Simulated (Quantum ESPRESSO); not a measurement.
# O K-edge XANES of IrO3 (Pm-3m), part 4 of 4

Aim: the near-edge shape at the O K edge of IrO3 (Pm-3m), and what the core hole does to it.

Quantum ESPRESSO 7.5; X-ray absorption near-edge structure, plane-wave PAW PBEsol, one-electron final states by a Lanczos continued fraction.

So far. Step 8 (Spectrum with XCH, O atom 2): Main maxima below 24 eV (height): 2.5 eV (0.94), 4.3 eV (0.94), 5.8 eV (1.08), 8.8 eV (0.94), 11.0 eV (1.50) and 13.5 eV (2.36).  Step 8 (Spectrum with XCH, O atom 2): The total-energy difference is 535.14 eV. One term is added: -8.91 eV, since the hole is spin-paired here and a spin-polarised one costs that much less in the free atom (computed apart). The photon energy is then 526.23 eV.

## Step 10: Spectrum with XCH, other settings, O atom 2

This attempt departs from the first core-hole run: cut_occ_states from yes to no.

The input, xspectra.in:

```
&input_xspectra
   calculation='xanes_dipole', edge='K'
   prefix='x', outdir='tmp', xiabs=2, xe0=5.6781
   xonly_plot=.false., x_save_file='xanes.sav'
   xniter=3000, xcheck_conv=20, xerror=0.005
   xcoordcrys=.false., xepsilon(1)=1, xepsilon(2)=0, xepsilon(3)=0
/
&plot
   xnepoint=413, xemin=-10, xemax=45, terminator=.true., cut_occ_states=.false.
   xgamma=0.4
/
&pseudos
   filecore='../O.wfc'
/
&cut_occ
   cut_desmooth=0.1, cut_stepl=0.05, cut_stepu=0.05, cut_ierror=1e-5
/
4 4 4 0 0 0
```

The run is started by

```bash
> OMP_NUM_THREADS=1 mpirun --oversubscribe --bind-to none -np 4 xspectra.x -nk 4 -in xspectra.in > xspectra.out
```

The program printed:

```text
     [... banner and references ...]
Reading input_file

     calculation: xanes_dipole

     xepsilon  [cartesian coordinates]:   1.000000   0.000000   0.000000

     xonly_plot: FALSE
        => complete calculation: Lanczos + spectrum plot

     filecore (core-wavefunction file): ../O.wfc

     main plot parameters:
        cut_occ_states: FALSE
        gamma_mode:  constant
        -> using xgamma [eV]:  0.40
        xemin [eV]: -10.00
        xemax [eV]:  45.00
        xnepoint:  413
        xe0 [eV]:   5.678100 (energy zero read in input file)

[...]
x_save_file name:
     ->  xanes.sav
     x_save_file version:  2

     ... End STEP 1 ...

     ... Begin STEP 2 ...

     The spectrum is calculated using the following parameters:
        xe0 [eV]:    5.6781
        the occupied states are NOT eliminated from the spectrum
        xemin [eV]: -10.00
        xemax [eV]:  45.00
        xnepoint:  413
        constant broadening parameter [eV]:    0.400
        Core level energy [eV]:  -543.1
         (from electron binding energy of neutral atoms in X-ray data booklet)

     Cross-section successfully written in xanes.dat

     ... End STEP 2 ...

                                END JOB XSpectra
```

Wall time 2.4 min (4 MPI ranks of Arm Neoverse V1, shared host); peak memory 0.25 GiB.

The run finished. A setting was moved off its sound value on purpose, so it serves as a test and not as the result.

The fault put into the input: transitions to filled states aren't cut.

This run also has another mesh (4×4×4 against 6×6×6), so part of the 22 % r.m.s. difference comes from the mesh. The highest intensity below 16 eV goes from 13.5 eV (2.36) to 13.5 eV (2.23).

```
E (eV)  first run  this run
  -2.0       0.07      1.38
  -0.5       0.31      1.24
   1.0       0.89      1.17
   2.5       0.93      0.91
   4.0       0.86      0.86
   5.5       1.03      0.90
   7.0       0.59      0.61
   8.5       0.85      0.84
  10.0       0.78      0.73
  11.5       1.30      1.24
  13.0       2.08      1.92
  14.5       1.50      1.35
  16.0       1.20      1.15
  17.5       0.51      0.49
  19.0       0.47      0.45
  20.5       0.78      0.74
  22.0       0.71      0.61
  23.5       0.99      0.96
  25.0       1.21      1.15
  26.5       0.40      0.38
  28.0       0.34      0.31
  29.5       0.26      0.27
  31.0       0.37      0.35
```

## Step 11: Spectrum with XCH, other settings, O atom 2

Another set-up is tried: k mesh from sound to 1×1×1.

xspectra.in, as its differences from that of step 10:

```diff
@@ -8,3 +8,3 @@
 &plot
-   xnepoint=413, xemin=-10, xemax=45, terminator=.true., cut_occ_states=.false.
+   xnepoint=413, xemin=-10, xemax=45, terminator=.true., cut_occ_states=.true.
    xgamma=0.4
@@ -17,2 +17,2 @@
 /
-4 4 4 0 0 0
+1 1 1 0 0 0
```

The run is started by

```bash
> OMP_NUM_THREADS=1 mpirun --oversubscribe --bind-to none -np 4 xspectra.x -in xspectra.in > xspectra.out
```

The program printed:

```text
     [... banner and references ...]
Reading input_file

     calculation: xanes_dipole

     xepsilon  [cartesian coordinates]:   1.000000   0.000000   0.000000

     xonly_plot: FALSE
        => complete calculation: Lanczos + spectrum plot

     filecore (core-wavefunction file): ../O.wfc

     main plot parameters:
        cut_occ_states: TRUE
        gamma_mode:  constant
        -> using xgamma [eV]:  0.40
        xemin [eV]: -10.00
        xemax [eV]:  45.00
        xnepoint:  413
        xe0 [eV]:   5.678100 (energy zero read in input file)

[...]
Results of STEP 1 successfully written in x_save_file
     x_save_file name:
     ->  xanes.sav
     x_save_file version:  2

     ... End STEP 1 ...

     ... Begin STEP 2 ...

     The spectrum is calculated using the following parameters:
        xe0 [eV]:    5.6781
        the occupied states are elimintate from the spectrum
        xemin [eV]: -10.00
        xemax [eV]:  45.00
        xnepoint:  413
        constant broadening parameter [eV]:    0.400
        Core level energy [eV]:  -543.1
         (from electron binding energy of neutral atoms in X-ray data booklet)

     Cross-section successfully written in xanes.dat

     ... End STEP 2 ...

                                END JOB XSpectra
```

Elapsed: 8.4 s, on 4 MPI ranks; peak memory 0.2 GiB.

The run finished. A setting was moved off its sound value on purpose, so it serves as a test and not as the result.

The fault put into the input: the spectrum is summed over the zone centre alone.

Against the first run the r.m.s. difference is 73 %. Another feature, at 6.4 eV (3.81), becomes the highest below 16 eV; the one at 13.5 eV (2.36) is now at 12.4 eV (3.44).

```
E (eV)  first run  this run
  -2.0       0.07      0.10
  -0.5       0.31      0.68
   1.0       0.89      0.84
   2.5       0.93      0.18
   4.0       0.86      0.16
   5.5       1.03      0.62
   7.0       0.59      1.48
   8.5       0.85      0.41
  10.0       0.78      1.32
  11.5       1.30      1.60
  13.0       2.08      1.34
  14.5       1.50      0.81
  16.0       1.20      1.06
  17.5       0.51      0.30
  19.0       0.47      1.27
  20.5       0.78      2.29
  22.0       0.71      0.36
  23.5       0.99      1.04
  25.0       1.21      0.94
  26.5       0.40      0.36
  28.0       0.34      0.31
  29.5       0.26      0.35
  31.0       0.37      0.25
```

## Step 12: What the core hole does

Both curves are counted from their own zero, so only the shift of weight within the empty states shows.

```
E (eV)  no hole   XCH
  -2.0     0.16  0.07
  -1.0     0.43  0.15
   0.0     2.64  0.66
   1.0     1.80  0.89
   2.0     0.68  0.88
   3.0     0.57  0.89
   4.0     0.84  0.86
   5.0     0.86  0.95
   6.0     0.78  1.03
   7.0     0.84  0.59
   8.0     0.48  0.61
   9.0     0.69  0.89
  10.0     0.47  0.78
  11.0     0.94  1.48
  12.0     0.92  1.42
  13.0     1.16  2.08
  14.0     1.95  1.97
  15.0     1.53  1.26
  16.0     1.50  1.20
  17.0     0.92  0.66
  18.0     0.46  0.41
  19.0     0.41  0.47
  20.0     0.43  0.60
  21.0     0.64  0.77
  22.0     0.54  0.71
  23.0     0.64  0.90
  24.0     0.84  1.09
  25.0     1.23  1.21
  26.0     0.66  0.52
  27.0     0.34  0.34
  28.0     0.32  0.34
  29.0     0.23  0.28
  30.0     0.22  0.28
  31.0     0.23  0.37
  32.0     0.32  0.52
```

With each curve scaled to its own mean, the area from −2 to 6 eV with the hole is 5.8 against 8.4, and the centre of weight from −1 to 20 eV moves by +1.3 eV (first and strongest maxima below 20 eV: 0.3 eV (3.65), 14.2 eV (2.00) and 15.8 eV (1.54) without the hole, 2.5 eV (0.94), 5.8 eV (1.08), 11.0 eV (1.50) and 13.5 eV (2.36) with it): the near-edge weight falls against the higher-lying part.

## Step 13: Results

```
absorber and edge                               : O K, atom 2 of the ground-state input (counted from 1)
surroundings                                    : 2 Ir at 1.90 Å (linear, site symmetry 4/mmm)
highest intensity below 16 eV                   : 13.5 eV above the zero, height 2.36
photon energy of the zero, with the added terms : 526.2 eV (raw 535.1 eV; PBEsol puts this hole about 2 eV below PBE, itself good to a few eV)
```

What this shows: The O K edge of atom 2, with 2 Ir at 1.90 Å (linear, site symmetry 4/mmm), has its highest intensity of the first 16 eV at 13.5 eV above the zero, near 540 eV in photon energy (PBEsol puts this hole about 2 eV below PBE, itself good to a few eV), 2.4 times the mean level of the first 20 eV (Lorentzian half width 0.4 eV). With each curve scaled to its own mean, the area from −2 to 6 eV with the hole is 5.8 against 8.4, and the centre of weight from −1 to 20 eV moves by +1.3 eV (first and strongest maxima below 20 eV: 0.3 eV (3.65), 14.2 eV (2.00) and 15.8 eV (1.54) without the hole, 2.5 eV (0.94), 5.8 eV (1.08), 11.0 eV (1.50) and 13.5 eV (2.36) with it): the near-edge weight falls against the higher-lying part. 2 further runs of this session are left out of this account as redundant. The primitive cell holds an odd number of electrons, so a spin-paired run has to come out metallic; that is right for a metal, but some such compounds are magnetic or distorted insulators. Lifetime broadening is put in by hand, and intensities beyond about 20 eV depend on it and on the partial waves. The structure is a computed Materials Project entry and may be a hypothetical form.

[Banner, clock and machine lines of the logs are left out without a mark of their own.]

[Logs are printed without paths, hosts, clocks, repeated set-up lines and the standing remarks that a program may print on its own settings, such as how far it seeks lower states.]

[Hosts, paths, dates, database ids (printed as entryN), source tags and the programs' standing remarks are cut or masked in the printed files.]

[Lists of maxima count a maximum above −3 eV only where it reaches 4 % of the highest in the window and stands out from its surroundings by 2 % of it (1.5 % where it reaches 55 %); shoulders and weaker maxima are passed over, and of the rest the first, up to two pre-edge ones and the few strongest are named.]
